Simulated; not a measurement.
# H_i (6-fold void) in CaWO4 (I4_1/a), charge +1

Wanted: the geometry of H_i (6-fold void) at charge +1 in CaWO4 (I4_1/a), and the states that it brings. We take a cell of 48 host atoms with 1 H put in.

Method: plane-wave PAW DFT, PBEsol; relaxation and single points of a defect supercell at fixed charge in a uniform background.

### Step 1. The starting structure

The cell holds 49 atoms: 8 Ca, 8 W, 32 O and 1 H. Cell: a = 7.386 Å, b = 7.386 Å, c = 11.255 Å, α = 90.0°, β = 90.0°, γ = 90.0°. It derives from CaWO4 (space group I4_1/a). Nearest the centre at fractional (0.250, 0.250, 0.035): H49 at 0.00 Å, O37 at 2.08 Å, O33 at 2.08 Å, O21 at 2.09 Å, O17 at 2.09 Å, O46 at 2.27 Å, O42 at 2.27 Å, W9 at 2.42 Å. The cell carries charge +1.

The host's dielectric constants go in as inputs: (3.90, 3.90, 3.98) for the electrons alone, (12.13, 12.13, 10.21) with the ions, from a response run on this crystal (DFPT, PBEsol) at that run's own cell.

The cell's shortest repeat is 7.4 Å.

### Step 2. Geometry, PBEsol

Each atom starts 0.08 Å or so off its site in a random direction: a symmetric start keeps its symmetry, and would miss off-centre moves and Jahn–Teller distortions. Forces are taken at the zone centre alone. The cell holds 1 electron fewer than the neutral one, with a uniform background that keeps it neutral on the whole.

File qp1.relax_smeared/input.yaml:

```yaml
crystal:
  lattice:
    - [5.22304128, 5.22304128, 0.0]
    - [-5.22304128, 5.22304128, 0.0]
    - [0.0, 0.0, 11.25480053]
  atoms:
    - { symbol: Ca, position: [0.25, 0.25, 0.75] }
    - { symbol: Ca, position: [0.25, 0.75, 0.25] }
    - { symbol: Ca, position: [0.75, 0.25, 0.25] }
    - { symbol: Ca, position: [0.75, 0.75, 0.75] }
    - { symbol: Ca, position: [0.0, 0.0, 0.5] }
    - { symbol: Ca, position: [0.0, 0.5, 0.0] }
    - { symbol: Ca, position: [0.5, 0.0, 0.0] }
    - { symbol: Ca, position: [0.5, 0.5, 0.5] }
    - { symbol: W, position: [0.25, 0.25, 0.25] }
    - { symbol: W, position: [0.25, 0.75, 0.75] }
    - { symbol: W, position: [0.75, 0.25, 0.75] }
    - { symbol: W, position: [0.75, 0.75, 0.25] }
    - { symbol: W, position: [0.0, 0.0, 0.0] }
    - { symbol: W, position: [0.0, 0.5, 0.5] }
    - { symbol: W, position: [0.5, 0.0, 0.5] }
    - { symbol: W, position: [0.5, 0.5, 0.0] }
    - { symbol: O, position: [0.0429821, 0.19870503, 0.91302743] }
    - { symbol: O, position: [0.0429821, 0.69870503, 0.41302743] }
    - { symbol: O, position: [0.5429821, 0.19870503, 0.41302743] }
    - { symbol: O, position: [0.5429821, 0.69870503, 0.91302743] }
    - { symbol: O, position: [0.4570179, 0.30129497, 0.91302743] }
    - { symbol: O, position: [0.4570179, 0.80129497, 0.41302743] }
    - { symbol: O, position: [0.9570179, 0.30129497, 0.41302743] }
    - { symbol: O, position: [0.9570179, 0.80129497, 0.91302743] }
    - { symbol: O, position: [0.2070179, 0.05129497, 0.33697257] }
    - { symbol: O, position: [0.2070179, 0.55129497, 0.83697257] }
    - { symbol: O, position: [0.7070179, 0.05129497, 0.83697257] }
    - { symbol: O, position: [0.7070179, 0.55129497, 0.33697257] }
    - { symbol: O, position: [0.2929821, 0.44870503, 0.33697257] }
    - { symbol: O, position: [0.2929821, 0.94870503, 0.83697257] }
    - { symbol: O, position: [0.7929821, 0.44870503, 0.83697257] }
    - { symbol: O, position: [0.7929821, 0.94870503, 0.33697257] }
    - { symbol: O, position: [0.05129497, 0.2929821, 0.16302743] }
    - { symbol: O, position: [0.05129497, 0.7929821, 0.66302743] }
    - { symbol: O, position: [0.55129497, 0.2929821, 0.66302743] }
    - { symbol: O, position: [0.55129497, 0.7929821, 0.16302743] }
    - { symbol: O, position: [0.44870503, 0.2070179, 0.16302743] }
    - { symbol: O, position: [0.44870503, 0.7070179, 0.66302743] }
    - { symbol: O, position: [0.94870503, 0.2070179, 0.66302743] }
    - { symbol: O, position: [0.94870503, 0.7070179, 0.16302743] }
    - { symbol: O, position: [0.19870503, 0.4570179, 0.58697257] }
    - { symbol: O, position: [0.19870503, 0.9570179, 0.08697257] }
    - { symbol: O, position: [0.69870503, 0.4570179, 0.08697257] }
    - { symbol: O, position: [0.69870503, 0.9570179, 0.58697257] }
    - { symbol: O, position: [0.30129497, 0.0429821, 0.58697257] }
    - { symbol: O, position: [0.30129497, 0.5429821, 0.08697257] }
    - { symbol: O, position: [0.80129497, 0.0429821, 0.08697257] }
    - { symbol: O, position: [0.80129497, 0.5429821, 0.58697257] }
  supercell: [1, 1, 1]
  defects: [{ interstitial: { symbol: H, position: [0.25, 0.25, 0.035065] } }]
total_charge: 1
basis:
  ecutwfc: 420
  xc_grid: 2
hamiltonian:
  xc: pbesol
kpoints:
  mp_grid: { grid: [1, 1, 1] }
scf:
  occupations: { method: fermi_dirac, width: 0.01 }
  max_iter: 100
output:
  forces: true
  charged_corrections: { epsilon: [3.9, 3.9, 3.98], static_epsilon: [12.13, 12.13, 10.21] }
relax:
  f_tol: 0.01
  max_steps: 80
  random_displacement: { amplitude: 0.08, seed: 7 }
checkpoint:
  write: "../qp1.relax_smeared.run"
  compress: false
  write_wavefunctions: true
  write_every: 100000
```

The run is started by

```bash
$ dft run input.yaml --threads 4 --pin off --max-ram 7536MiB --backend cpu --events-out ev --progress --plain --runs-dir out
```

Numbers of over 12 decimals in the logs are rounded to 6 here.

Output:

```text
[... repeated set-up lines and file paths are left out, and long positions are rounded to six places ...]
Engine: dft, x86_64-unknown-linux-gnu
Pseudopotentials: kind: paw
Pseudopotential: Ca, paw, valence charge 10, recommended cutoff 420 eV (normal), Ca.paw
Pseudopotential: W, paw, valence charge 14, recommended cutoff 420 eV (normal), W.paw
Pseudopotential: O, paw, valence charge 6, recommended cutoff 420 eV (normal), O.paw
Pseudopotential: H, paw, valence charge 1, recommended cutoff 420 eV (normal), H.paw
Functional definition: PBEsol
  exchange = pbesol_x
  correlation = pbesol_c
Crystal: 49 atoms, lattice volume = 614.066 Å³
Basis set: ecut = 420 eV, 12061 PW (Γ), exchange–correlation on 100×100×160 points (8 copies of the dense FFT grid, shifted against one another)
Bands: 241, of which v1, the nominal top of the filled ones, is band 192 counted from 1 (191 counted from 0)
Symmetry: 1 space group operations
k-points: 1
Non-local potential: Ca, projectors of the file, l = 0: 3, l = 1: 2, l = 2: 2
Non-local potential: W, projectors of the file, l = 0: 3, l = 1: 2, l = 2: 2, l = 3: 1
Non-local potential: O, projectors of the file, l = 0: 2, l = 1: 2, l = 2: 1
Non-local potential: H, projectors of the file, l = 0: 2, l = 1: 1
PAW form: soft (Blöchl's): semilocal exchange-correlation on the pseudo side does not see the compensation charge
PAW frozen core: Ca, regenerated for the run's functional, and the local potential with it (the file was generated under x = pbe(κ = 0.804, μ = 0.219515), c = pbe(β = 0.066725))
PAW frozen core: W, regenerated for the run's functional, and the local potential with it (the file was generated under x = pbe(κ = 0.804, μ = 0.219515), c = pbe(β = 0.066725))
PAW frozen core: O, regenerated for the run's functional, and the local potential with it (the file was generated under x = pbe(κ = 0.804, μ = 0.219515), c = pbe(β = 0.066725))
PAW one-centre angular grid: Ca, 110 points (default); XC on 64 Gauss nodes
PAW one-centre angular grid: W, 590 points (default); XC on 64 Gauss nodes
PAW one-centre angular grid: O, 110 points (default); XC on 64 Gauss nodes
PAW one-centre angular grid: H, 110 points (default); XC on 64 Gauss nodes
Initial density: superposition of atomic densities (neutral atoms scaled as one to the charged cell's electrons: chi_scale 0, normalization atom), corrected by the library's trained network
Initial wavefunctions: pseudopotential atomic-orbital guess
Functional: x = pbesol(κ = 0.804, μ = 0.123457), c = pbesol(β = 0.046)
SCF iter   1: F=—  HF=-114416.102721 eV  |F-HF|=—  |Δ(HF+E_count)|=         —  Δρ=1.76e-2  dr2=3.00e0  ethr=1.77e-3  ⟨swp⟩=7.0  Hψ=962  notcnv=0  defer=20
preconditioner: auto → Resta (q_TF=auto, 2.523 Å⁻¹)  ε∞=4.6  [insulator: Δε(μ)=2.015 eV  Ē_g=13.748 eV  σ=0.010 eV  W_gap=1.00  n_scr=152 (ndim 8)  ℏωp=26.1 eV  f_vac=0.036  D(μ)=0.00/eV (n_scr^D=0)  ε∞_Penn≈4.6]
SCF iter   2: F=—  HF=-114415.454783 eV  |F-HF|=—  |Δ(HF+E_count)|=   6.48e-1  Δρ=7.31e-3  dr2=5.26e-1  ethr=7.82e-4  ⟨swp⟩=3.0  Hψ=379  notcnv=0  defer=45
SCF iter   3: F=—  HF=-114415.345986 eV  |F-HF|=—  |Δ(HF+E_count)|=   1.09e-1  Δρ=3.29e-3  dr2=9.72e-2  ethr=1.37e-4  ⟨swp⟩=3.0  Hψ=300  notcnv=0  defer=45
SCF iter   4: F=—  HF=-114415.321386 eV  |F-HF|=—  |Δ(HF+E_count)|=   2.46e-2  Δρ=1.21e-3  dr2=8.22e-3  ethr=2.53e-5  ⟨swp⟩=4.0  Hψ=389  notcnv=0  defer=42
SCF iter   5: F=—  HF=-114415.320703 eV  |F-HF|=—  |Δ(HF+E_count)|=   6.84e-4  Δρ=9.03e-4  dr2=5.42e-3  ethr=2.14e-6  ⟨swp⟩=2.0  Hψ=334  notcnv=0  defer=42
SCF iter   6: F=—  HF=-114415.319741 eV  |F-HF|=—  |Δ(HF+E_count)|=   9.62e-4  Δρ=1.98e-4  dr2=3.11e-4  ethr=1.41e-6  ⟨swp⟩=2.0  Hψ=334  notcnv=0  defer=42
SCF iter   7: F=—  HF=-114415.317817 eV  |F-HF|=—  |Δ(HF+E_count)|=   1.92e-3  Δρ=1.32e-4  dr2=1.11e-4  ethr=8.11e-8  ⟨swp⟩=2.0  Hψ=353  notcnv=0  defer=42
SCF iter   8: F=—  HF=-114415.317806 eV  |F-HF|=—  |Δ(HF+E_count)|=   1.04e-5  Δρ=4.42e-5  dr2=1.58e-5  ethr=2.89e-8  ⟨swp⟩=2.0  Hψ=306  notcnv=0  defer=42
SCF iter   9: F=-114415.317807 eV  HF=-114415.317807 eV  |F-HF|=1.60e-7  |Δ(HF+E_count)|=   4.17e-7  Δρ=1.59e-5  dr2=1.48e-6  ethr=6.51e-10  ⟨swp⟩=3.0  Hψ=733  notcnv=0
SCF 1 converged in 9 iterations: F = -114415.317807 eV  dr2 = 1.48e-6
  greatest PAW one-centre occupation: 1.000 electrons in one spin orbital (limit 2), on the W atom at site 15 (counted from 0), in its partial waves of l = 0
relax step   1: F+E_penalty+E_count = -114415.31780651 eV  Δ(F+E_penalty+E_count) = +0.000e0 eV  max|allowed force component| = 6.263e0 eV/Å  Δτ_max = 0.0000 Å  (9 SCF iters, dr2 threshold 2.50e-6 eV, accepted)
[... the SCF cycles and remarks between the steps are left out from here to the last step ...]
relax step   2: F+E_penalty+E_count = -114418.44969468 eV  Δ(F+E_penalty+E_count) = -3.132e0 eV  max|allowed force component| = 1.159e0 eV/Å  Δτ_max = 0.1983 Å  (8 SCF iters, dr2 threshold 1.00e-4 eV, accepted)
relax step   3: F+E_penalty+E_count = -114419.18153535 eV  Δ(F+E_penalty+E_count) = -7.318e-1 eV  max|allowed force component| = 1.622e0 eV/Å  Δτ_max = 0.1992 Å  (7 SCF iters, dr2 threshold 8.39e-5 eV, accepted)
relax step   4: F+E_penalty+E_count = -114419.95881700 eV  Δ(F+E_penalty+E_count) = -7.773e-1 eV  max|allowed force component| = 2.365e0 eV/Å  Δτ_max = 0.1958 Å  (6 SCF iters, dr2 threshold 1.00e-4 eV, accepted)
relax step   5: F+E_penalty+E_count = -114420.66138681 eV  Δ(F+E_penalty+E_count) = -7.026e-1 eV  max|allowed force component| = 1.325e0 eV/Å  Δτ_max = 0.1951 Å  (6 SCF iters, dr2 threshold 1.00e-4 eV, accepted)
relax step   6: F+E_penalty+E_count = -114420.93160673 eV  Δ(F+E_penalty+E_count) = -2.702e-1 eV  max|allowed force component| = 2.357e0 eV/Å  Δτ_max = 0.1949 Å  (6 SCF iters, dr2 threshold 1.00e-4 eV, accepted)
relax step   7: F+E_penalty+E_count = -114421.03649152 eV  Δ(F+E_penalty+E_count) = -1.049e-1 eV  max|allowed force component| = 1.585e0 eV/Å  Δτ_max = 0.1792 Å  (6 SCF iters, dr2 threshold 1.00e-4 eV, accepted)
relax step   8: F+E_penalty+E_count = -114421.12499411 eV  Δ(F+E_penalty+E_count) = -8.850e-2 eV  max|allowed force component| = 5.492e-1 eV/Å  Δτ_max = 0.2000 Å  (6 SCF iters, dr2 threshold 1.00e-4 eV, accepted)
relax step   9: F+E_penalty+E_count = -114421.16130140 eV  Δ(F+E_penalty+E_count) = -3.631e-2 eV  max|allowed force component| = 1.609e-1 eV/Å  Δτ_max = 0.0579 Å  (6 SCF iters, dr2 threshold 3.62e-5 eV, accepted)
relax step  10: F+E_penalty+E_count = -114421.16847295 eV  Δ(F+E_penalty+E_count) = -7.172e-3 eV  max|allowed force component| = 1.682e-1 eV/Å  Δτ_max = 0.0725 Å  (7 SCF iters, dr2 threshold 2.22e-6 eV, accepted)
relax step  11: F+E_penalty+E_count = -114421.17326578 eV  Δ(F+E_penalty+E_count) = -4.793e-3 eV  max|allowed force component| = 5.016e-2 eV/Å  Δτ_max = 0.0128 Å  (6 SCF iters, dr2 threshold 2.43e-6 eV, accepted)
relax step  12: F+E_penalty+E_count = -114421.17257573 eV  Δ(F+E_penalty+E_count) = +6.901e-4 eV  max|allowed force component| = 7.616e-2 eV/Å  Δτ_max = 0.0482 Å  (8 SCF iters, dr2 threshold 2.24e-7 eV, rejected (line search))
relax step  13: F+E_penalty+E_count = -114421.17551206 eV  Δ(F+E_penalty+E_count) = -2.246e-3 eV  max|allowed force component| = 1.627e-2 eV/Å  Δτ_max = 0.0238 Å  (8 SCF iters, accepted)
relax step  14: F+E_penalty+E_count = -114421.17570421 eV  Δ(F+E_penalty+E_count) = -1.922e-4 eV  max|allowed force component| = 3.743e-2 eV/Å  Δτ_max = 0.0110 Å  (7 SCF iters, accepted)
relax step  15: F+E_penalty+E_count = -114421.17576667 eV  Δ(F+E_penalty+E_count) = -6.246e-5 eV  max|allowed force component| = 4.185e-2 eV/Å  Δτ_max = 0.0031 Å  (6 SCF iters, dr2 threshold 1.47e-7 eV, accepted)
relax step  16: F+E_penalty+E_count = -114421.17584465 eV  Δ(F+E_penalty+E_count) = -7.797e-5 eV  max|allowed force component| = 1.304e-2 eV/Å  Δτ_max = 0.0022 Å  (4 SCF iters, dr2 threshold 1.75e-6 eV, accepted)
SCF iter   1: F=—  HF=-114421.178022 eV  |F-HF|=—  |Δ(HF+E_count)|=         —  Δρ=8.80e-5  dr2=3.23e-5  ethr=5.70e-8  ⟨swp⟩=4.0  Hψ=555  notcnv=0  defer=40
SCF iter   2: F=—  HF=-114421.175860 eV  |F-HF|=—  |Δ(HF+E_count)|=   2.16e-3  Δρ=4.57e-5  dr2=7.72e-6  ethr=8.42e-9  ⟨swp⟩=2.0  Hψ=397  notcnv=0  defer=40
SCF iter   3: F=—  HF=-114421.175859 eV  |F-HF|=—  |Δ(HF+E_count)|=   1.19e-6  Δρ=2.27e-5  dr2=2.71e-6  ethr=2.01e-9  ⟨swp⟩=2.0  Hψ=353  notcnv=0  defer=40
SCF iter   4: F=—  HF=-114421.175859 eV  |F-HF|=—  |Δ(HF+E_count)|=   4.66e-7  Δρ=4.68e-6  dr2=1.54e-7  ethr=7.06e-10  ⟨swp⟩=2.0  Hψ=316  notcnv=0  defer=40
SCF iter   5: F=-114421.175859 eV  HF=-114421.175859 eV  |F-HF|=1.88e-8  |Δ(HF+E_count)|=  7.71e-10  Δρ=2.74e-6  dr2=3.99e-8  ethr=2.60e-11  ⟨swp⟩=5.0  Hψ=799  notcnv=0
SCF 17 converged in 5 iterations: F = -114421.175859 eV  dr2 = 3.99e-8
relax step  17: F+E_penalty+E_count = -114421.17585880 eV  Δ(F+E_penalty+E_count) = -1.416e-5 eV  max|allowed force component| = 6.679e-3 eV/Å  Δτ_max = 0.0009 Å  (5 SCF iters, accepted)
NSCF: frozen V_eff on 1 k-points
the band table was solved once a step of the walk had ended and its energy, with any forces and stress, was formed, with the checks that follow a solve (972 applications of the Hamiltonian). They found nothing against the state; [...]
SCF converged after 5 iterations
Free energy (F): -114421.175859 eV
Harris-Foulkes:  -114421.175859 eV  (|F-HF|=1.88e-8)
Internal energy: -114421.175859 eV  (E = F + TS)
E sigma→0 (E₀):  -114421.175859 eV
Fermi energy:    9.164214 eV
--- Per-component energies (eV) ---
  E_band       = -3124.288713
  E_kinetic    = 11392.927861
  E_local      = -25258.420467  (includes V_loc(G=0)·N_el)
  E_nonlocal   = 2077.909729
  E_hartree    = 8788.267253
  E_xc         = -5527.416347
  E_vxc        = -6245.367730  (∫ρ·V_xc dr)
  E_paw        = -79051.397172  (= ΣΔE_a)
  E_vpaw       = -2667.948129  (= ΣTr[D̂ρ^β])
  E_aug_tail   = 0.076657  (compensation charges beyond the density's cutoff)
  E_ewald      = -26846.977278
  E_core_change = 3.853905  (= ΣΔE_core)
  E_smearing   = -0.000000  (= −TS)
  E_closure    = 0.000000  (closes the sum)
  E_deformation_potential = 17.190615  (in the stress; not in F)
  Σ components = -114421.175859   (vs F -114421.175859, Δ=0.00e0)
--- Forces (eV/Å), atoms counted from 1 ---
  atom   1  Ca    -0.00064109     0.00030324    -0.00010084
  atom   2  Ca    -0.00015380    -0.00002673     0.00083166
  [... 3 atoms left out ...]
  atom   6  Ca    -0.00031212    -0.00012283    -0.00103878
  [... 2 atoms left out ...]
  atom   9  W     -0.00271475     0.00095162     0.00249904
  [... 6 atoms left out ...]
  atom  16  W      0.00127649     0.00492848    -0.00393810
  atom  17  O      0.00005186    -0.00084120     0.00103222
  [... 3 atoms left out ...]
  atom  21  O     -0.00032872     0.00052449     0.00153375
  [... 11 atoms left out ...]
  atom  33  O      0.00201259     0.00055676     0.00123989
  [... 3 atoms left out ...]
  atom  37  O     -0.00104984    -0.00022898    -0.00667873
  [... 4 atoms left out ...]
  atom  42  O      0.00109012     0.00183609     0.00100393
  [... 3 atoms left out ...]
  atom  46  O     -0.00299740    -0.00201806     0.00185761
  [... 2 atoms left out ...]
  atom  49  H      0.00044549     0.00062646     0.00332081
  max |Σ_I F_I| component: 4.62e-5 eV/Å
--- Charged-cell corrections in eV (Makov–Payne, q = +1.000 e, ε = [12.130, 12.130, 10.210]) ---
  F (periodic)     = -114421.175859  (uncorrected; the corrections below are reported, never added to it)
  E_corr1          = +0.189262  (monopole, q²α_M/2ε̄L, of the cell on which ε is isotropic)
  F Makov-Payne    = -114420.986597  (F + E_corr1; no measured alignment; for a localised charge, not one spread in a band: unchecked)
  no potential alignment in this run, which stands beside a crystal: run the host's input off dft write-host-input, and read the two finished runs by dft place-levels (neither reads a slab, a wire or a sheet, whose cell leaves a vacuum)
--- Band table (eV) ---
  k-point 0: bands = ["-66.5948", "-66.1843", "-66.1229", "-66.0250", [... 233 left out ...] "15.1948", "15.2288", "15.2770", "15.3002"]
--- Relaxed structure (17 steps of the walk, 16 accepted, 0 SCFs on fresh bases) ---
  F+E_penalty+E_count = -114421.17585880 eV   max|allowed force component| = 6.679e-3 eV/Å
  atoms:
    - { symbol: Ca, position: [0.247559, 0.243662, 0.749744] }
    - { symbol: Ca, position: [0.249310, 0.756095, 0.247030] }
    [... 3 atoms left out ...]
    - { symbol: Ca, position: [-0.005314, 0.502457, -0.004884] }
    [... 2 atoms left out ...]
    - { symbol: W, position: [0.217781, 0.257428, 0.269831] }
    [... 6 atoms left out ...]
    - { symbol: W, position: [0.495062, 0.503192, -0.006864] }
    - { symbol: O, position: [0.039657, 0.198335, 0.909843] }
    [... 3 atoms left out ...]
    - { symbol: O, position: [0.437757, 0.281907, 0.934485] }
    [... 11 atoms left out ...]
    - { symbol: O, position: [0.044657, 0.302027, 0.166186] }
    [... 3 atoms left out ...]
    - { symbol: O, position: [0.420336, 0.205743, 0.169762] }
    [... 4 atoms left out ...]
    - { symbol: O, position: [0.193115, 0.956688, 0.081475] }
    [... 3 atoms left out ...]
    - { symbol: O, position: [0.303752, 0.554481, 0.083178] }
    [... 2 atoms left out ...]
    - { symbol: H, position: [0.388249, 0.235484, 0.085404] }
```

Run time: 34 s. Hardware: 4 threads of Intel Xeon Platinum 8488C (Sapphire Rapids), shared host; peak memory 0.88 GiB.

Relaxation path:

| step | energy less that of the first step (eV) | largest force component (eV/Å) |
| --- | --- | --- |
| 1 | 0.0000 | 6.2632 |
| 2 | -3.1319 | 1.1588 |
| 3 | -3.8637 | 1.6219 |
| 4 | -4.6410 | 2.3647 |
| 5 | -5.3436 | 1.3253 |
| 6 | -5.6138 | 2.3569 |
| 7 | -5.7187 | 1.5854 |
| 8 | -5.8072 | 0.5492 |
| 9 | -5.8435 | 0.1609 |
| 10 | -5.8507 | 0.1682 |
| 11 | -5.8555 | 0.0502 |
| 12 | -5.8548 | 0.0762 |
| 13 | -5.8577 | 0.0163 |
| 14 | -5.8579 | 0.0374 |
| 15 | -5.8580 | 0.0418 |
| 16 | -5.8580 | 0.0130 |
| 17 | -5.8581 | 0.0067 |

Relaxation step 12 was tried and not accepted.

The atoms that moved most (Å, from the sites as typed, ahead of the random displacement, the mean shift of all atoms taken out):

```csv
atom,dx,dy,dz,length
H49,0.791,0.657,0.571,1.177
W9,-0.214,-0.119,0.228,0.334
O21,-0.006,-0.191,0.246,0.312
O23,0.112,0.141,-0.143,0.230
O37,-0.148,-0.144,0.080,0.222
Ca7,0.150,-0.085,-0.132,0.217
O29,-0.080,0.061,0.051,0.113
O25,-0.025,-0.089,0.059,0.110
```

The largest force component ends at 0.0067 eV/Å, within the tolerance of 0.01 eV/Å. The energy fell by 5.86 eV, counted from the randomly displaced start.

Neighbours of H49 at the end:

```csv
atom,distance (Å)
O37,1.003
O21,1.771
W16,2.369
Ca7,2.374
W9,2.433
O46,2.438
O42,2.514
O43,2.739
O33,2.740
```

Among the atoms that came to bonding distance: O37–H49 1.00 Å (from 2.08).

(Part 1 of 2 ends here.)

[Logs are printed without paths, hosts, clocks, repeated set-up lines and the standing remarks that a program may print on its own settings, such as how far it seeks lower states.]

[Hosts, paths, dates, database ids (printed as entryN), source tags and the programs' standing remarks are cut or masked in the printed files.]

[A defect's name tells the site on which it was built; relaxed atoms can leave that site.]

[For some hosts the program warned that the k-mesh of the response run may be too coarse for force constants and the static dielectric constant; such warnings are not shown here.]
